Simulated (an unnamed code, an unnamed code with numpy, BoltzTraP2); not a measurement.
# Carriers in ZnO (zincite), part 2 of 3

Wanted: the gap, valleys, effective masses and constant-relaxation-time transport of ZnO (zincite).

unnamed code; DFT PBE, scalar-relativistic, plane waves, PAW.

So far, gap on the ground-state mesh (eV): step 2 (a first look on a coarse mesh) 0.803; step 3 (run at the given cell) 0.804; step 4 (bands over the whole zone) 0.804; step 5 (effective masses) 0.804.

**6. Transport from the interpolated bands**

Boltzmann transport with one relaxation time: doping only moves the chemical potential, and τ drops out of the Seebeck and Hall coefficients.

This step: DFT PBE, scalar-relativistic, plane waves, PAW (unnamed code with numpy post-processing).

This step gave:

```
hole density-of-states mass at 300 K     : 2.97 m_e, all valleys
electron density-of-states mass at 300 K : 0.154 m_e, all valleys; rough where light
gap used                                 : 0.8036 eV
```

Rigid bands, constant relaxation time; rows that the mesh does not resolve are left out; y agrees with x. Transport, by row, the first 40 of 45 rows:

```
T (K)  doping (cm^-3, + holes)  mu - E_VBM (eV)  S x (uV/K)  S z (uV/K)  sigma/tau x (1/(Ω m s))  sigma/tau z (1/(Ω m s))  kappa_e/tau x (W/(m K s))  kappa_e/tau z (W/(m K s))  S² sigma/tau x (W/(m K² s))  S² sigma/tau z (W/(m K² s))  R_H, B along z (cm³/C)  Lorenz number (1e-8 V²/K²)  conductivity mass (m_e)  minority/majority carriers  mean S with tau ~ 1/DOS (uV/K)
  300                 -1.00e21             1.97       -10.1       -10.6                  5.98e19                  6.25e19                    4.39e14                    4.56e14                       6.05e9                       7.04e9                -0.00625                        2.44                    0.464                    1.00e-34                            -2.1
  300                 -3.00e20             1.47       -16.4       -16.3                  2.47e19                  2.54e19                    1.81e14                    1.85e14                       6.65e9                       6.73e9                 -0.0209                        2.43                    0.339                    8.60e-26                            -2.6
  300                 -1.00e20            1.185       -28.7       -28.4                  1.07e19                  1.10e19                    7.70e13                    7.97e13                       8.82e9                       8.87e9                 -0.0625                        2.41                    0.261                    1.60e-20                            -9.5
  300                 -3.00e19           0.9981       -53.9       -54.9                  4.00e18                  4.04e18                    2.78e13                    2.82e13                      1.16e10                      1.22e10                  -0.209                        2.32                    0.211                    7.30e-17                             -23
  300                 -1.00e19           0.9002       -96.9       -99.1                  1.52e18                  1.51e18                    9.89e12                    9.83e12                      1.43e10                      1.48e10                  -0.629                        2.17                    0.186                    9.70e-15                           -64.3
  300                 -1.00e18           0.7983      -255.4        -257                  1.70e17                  1.66e17                    9.55e11                    9.44e11                      1.11e10                      1.10e10                   -6.25                        1.88                    0.167                    5.00e-12                          -210.9
  300                 -1.00e17           0.7338      -448.4      -450.4                  1.73e16                  1.68e16                    9.46e10                    9.30e10                       3.47e9                       3.41e9                   -62.4                        1.83                    0.165                    6.00e-10                          -401.7
  300                  1.00e17            0.185       830.3       848.6                  1.63e15                  1.02e15                     9.13e9                     6.48e9                       1.13e9                       7.34e8                     123                        1.92                     1.97                    6.20e-10                           776.8
  300                  1.00e18           0.1254       631.9       650.2                  1.63e16                  1.02e16                    9.13e10                    6.48e10                       6.52e9                       4.31e9                    12.3                        1.92                     1.97                    6.10e-12                           578.5
  300                  3.00e18           0.0969       537.4       555.7                  4.90e16                  3.06e16                    2.74e11                    1.94e11                      1.41e10                       9.45e9                    4.09                        1.93                     1.97                    6.80e-13                             484
  300                  1.00e19           0.0653       434.1       452.5                  1.63e17                  1.02e17                    9.15e11                    6.50e11                      3.07e10                      2.09e10                    1.22                        1.93                     1.98                    6.00e-14                             381
  300                  3.00e19           0.0356       340.9       359.3                  4.87e17                  3.06e17                    2.76e12                    1.96e12                      5.66e10                      3.96e10                     0.4                        1.95                     1.98                    6.30e-15                           288.2
  300                  1.00e20                0         242       260.6                  1.60e18                  1.03e18                    9.33e12                    6.65e12                      9.36e10                      6.97e10                   0.113                           2                        2                    4.80e-16                           190.9
  300                  3.00e20          -0.0403         161       179.1                  4.59e18                  3.11e18                    2.87e13                    2.08e13                      1.19e11                      9.96e10                   0.033                        2.12                     2.07                    3.40e-17                           112.7
  300                  1.00e21          -0.1061        96.8       109.5                  1.39e19                  1.06e19                    9.51e13                    7.35e13                      1.30e11                      1.27e11                 0.00825                        2.29                      2.2                    7.90e-19                            58.3
  600                 -3.00e20            1.464       -33.7       -33.3                  2.45e19                  2.52e19                    3.54e14                    3.64e14                      2.79e10                      2.80e10                 -0.0209                        2.41                    0.341                    6.90e-13                            -6.6
  600                 -1.00e20            1.176       -56.9       -57.2                  1.05e19                  1.08e19                    1.46e14                    1.50e14                      3.39e10                      3.55e10                  -0.063                        2.32                    0.266                    5.40e-10                           -19.5
  600                 -3.00e19           0.9828      -103.3        -105                  3.83e18                  3.89e18                    4.93e13                    5.01e13                      4.09e10                      4.29e10                  -0.211                        2.14                    0.219                     7.60e-8                           -54.9
  600                 -1.00e19           0.8737        -169      -171.3                  1.42e18                  1.42e18                    1.69e13                    1.70e13                      4.04e10                      4.16e10                  -0.634                        1.99                    0.199                     1.90e-6                          -118.9
  600                 -3.00e18           0.7897      -259.3      -261.8                  4.46e17                  4.44e17                    5.07e12                    5.10e12                      3.00e10                      3.04e10                   -2.11                         1.9                     0.19                     3.20e-5                          -207.5
  600                 -1.00e18           0.7263      -349.6      -352.2                  1.51e17                  1.50e17                    1.69e12                    1.70e12                      1.85e10                      1.86e10                   -6.34                        1.87                    0.187                     3.30e-4                          -296.9
  600                 -1.00e17           0.6058      -537.8      -541.7                  1.58e16                  1.56e16                    2.66e11                    2.44e11                       4.57e9                       4.59e9                   -60.9                        2.74                        -                       0.032                            -490
  600                  1.00e17           0.4285       480.9       387.2                  2.01e15                  1.61e15                    7.45e11                    6.94e11                       4.65e8                       2.42e8                     -70                        64.5                        -                       0.033                          -734.9
  600                  1.00e18           0.3111       731.7       750.3                  1.46e16                  1.07e16                    2.72e11                    2.38e11                       7.79e9                       6.04e9                    9.54                        3.27                     2.12                     3.50e-4                           256.6
  600                  3.00e18           0.2543       642.9       663.6                  4.35e16                  3.20e16                    5.49e11                    4.42e11                      1.80e10                      1.41e10                    3.27                        2.16                     2.13                     3.90e-5                           523.4
  600                  1.00e19           0.1917         540       560.9                  1.45e17                  1.07e17                    1.73e12                    1.37e12                      4.22e10                      3.36e10                   0.984                        2.03                     2.13                     3.50e-6                           474.5
  600                  3.00e19           0.1342         446       466.8                  4.34e17                  3.20e17                    5.15e12                    4.09e12                      8.62e10                      6.98e10                   0.326                        2.02                     2.14                     3.80e-7                           385.6
  600                  1.00e20           0.0692       344.4       364.7                  1.44e18                  1.07e18                    1.72e13                    1.37e13                      1.70e11                      1.42e11                  0.0964                        2.03                     2.14                     3.20e-8                           285.3
  600                  3.00e20           0.0049       255.5       274.6                  4.24e18                  3.23e18                    5.15e13                    4.13e13                      2.77e11                      2.44e11                   0.031                        2.05                     2.17                     3.10e-9                           198.7
  600                  1.00e21          -0.0815       168.5       183.8                  1.36e19                  1.10e19                    1.70e14                    1.41e14                      3.85e11                      3.71e11                 0.00878                         2.1                     2.22                    1.80e-10                           119.7
  900                 -3.00e20            1.454       -50.7       -50.3                  2.43e19                  2.50e19                    5.15e14                    5.31e14                      6.23e10                      6.33e10                 -0.0211                        2.36                    0.345                     2.00e-8                           -11.5
  900                 -1.00e20            1.161       -84.2       -84.6                  1.02e19                  1.05e19                    2.05e14                    2.10e14                      7.25e10                      7.54e10                 -0.0636                        2.22                    0.273                     2.60e-6                           -33.1
  900                 -3.00e19           0.9567      -145.3        -147                  3.63e18                  3.70e18                    6.70e13                    6.81e13                      7.67e10                      7.99e10                  -0.213                        2.05                    0.231                     1.20e-4                           -86.6
  900                 -1.00e19           0.8305      -220.9      -223.2                  1.31e18                  1.32e18                    2.32e13                    2.35e13                      6.40e10                      6.60e10                   -0.64                        1.97                    0.215                      0.0018                          -161.4
  900                 -3.00e18           0.7228      -311.9        -315                  4.17e17                  4.19e17                    8.68e12                    8.49e12                      4.06e10                      4.16e10                   -2.08                        2.29                    0.207                       0.024                          -254.9
  900                 -1.00e18           0.6453        -372      -378.5                  1.67e17                  1.67e17                    7.10e12                    6.42e12                      2.31e10                      2.39e10                   -5.16                        4.58                        -                        0.17                          -333.4
  900                 -1.00e17           0.5829      -360.6      -380.2                  8.14e16                  8.04e16                    1.04e13                    8.97e12                      1.06e10                      1.16e10                    -9.9                        13.6                        -                        0.82                          -399.9
  900                  1.00e17           0.5672      -333.7        -360                  6.92e16                  6.79e16                    1.18e13                    1.02e13                       7.70e9                       8.80e9                   -11.2                        18.2                        -                        0.82                          -416.6
  900                  1.00e18           0.5062       -56.2      -117.1                  4.48e16                  4.17e16                    1.73e13                    1.56e13                       1.42e8                       5.72e8                   -11.4                        42.5                        -                        0.17                            -478
  900                  3.00e18           0.4334       425.5       387.8                  5.32e16                  4.51e16                    1.49e13                    1.46e13                       9.62e9                       6.78e9                   -1.61                        32.6                     1.72                       0.026                          -519.7
```

Mean of the diagonal. Table of Seebeck coefficient by p-type doping:

```
p-type doping (cm^-3)  300 K (μV/K)  600 K (μV/K)  900 K (μV/K)
               1.0e17           836           450          -342
               1.0e18           638           738         -76.5
               3.0e18           544           650           413
               1.0e19           440           547           573
               3.0e19           347           453           510
               1.0e20           248           351           411
               3.0e20           167           262           319
               1.0e21           101           174           223
```

Density of states against energy, zero at the valence-band maximum; read off at these points:

```
energy (eV)  density of states (states/eV/cell)
      -1.50                                3.48
      -1.40                                3.68
      -1.30                                4.89
      -1.24                                6.04
      -1.20                                5.50
      -1.10                                5.91
      -1.08                                5.99
      -1.00                                4.98
      -0.90                                4.47
      -0.80                                3.75
      -0.70                                2.98
      -0.60                                2.56
      -0.50                                2.11
      -0.40                                1.78
      -0.30                                1.46
      -0.20                                1.12
      -0.10                                0.64
       0.00                               0.048
       0.10                                   0
       0.20                                   0
       0.30                                   0
       0.40                                   0
       0.50                                   0
       0.60                                   0
       0.70                                   0
       0.80                                   0
       0.90                               0.006
       1.00                                0.01
       1.10                               0.019
       1.20                              0.0260
       1.30                               0.027
       1.40                              0.0460
       1.50                               0.043
       1.60                               0.056
       1.70                              0.0610
       1.80                                0.08
       1.90                              0.0710
       2.00                               0.087
       2.10                               0.097
       2.20                               0.111
       2.30                               0.142
```

The hot, lightly doped rows show conduction by both carriers. Its onset is set by the gap, which a semilocal level does not get right.

Settings: bands on 24×24×12 points, 2657 star functions (5 a point), sums on 135×135×72; no shift of the gap.

The thermal density-of-states mass of electrons, 0.15 mₑ, agrees with 0.15 mₑ from the curvature and the valley count.

Measured cost of this study's runs, whether or not they are used above (unnamed code, PBE, ZnO, 4 atoms, cutoff 420 eV), all on 4 threads of Arm Neoverse V2, shared host:

| run | k-mesh | dense mesh | wall time |
| --- | --- | --- | --- |
| SCF | 6×6×4 | – | 1.1 s |
| relaxation of atoms | 9×9×6 | – | 6.2 s |
| SCF, dense-mesh levels and bands, from a saved state | 9×9×6 | 24×24×12 | 12 s |
| SCF and states at listed k-points, from a saved state | 9×9×6 | – | 4.4 s |

[end of part 2 of 3]

[Launcher and loader lines and one remark on files are left out of these logs.]

[Logs are printed without paths, hosts, clocks, repeated set-up lines and the standing remarks that a program may print on its own settings, such as how far it seeks lower states.]

[Hosts, paths, dates, database ids (printed as entryN), source tags and the programs' standing remarks are cut or masked in the printed files.]
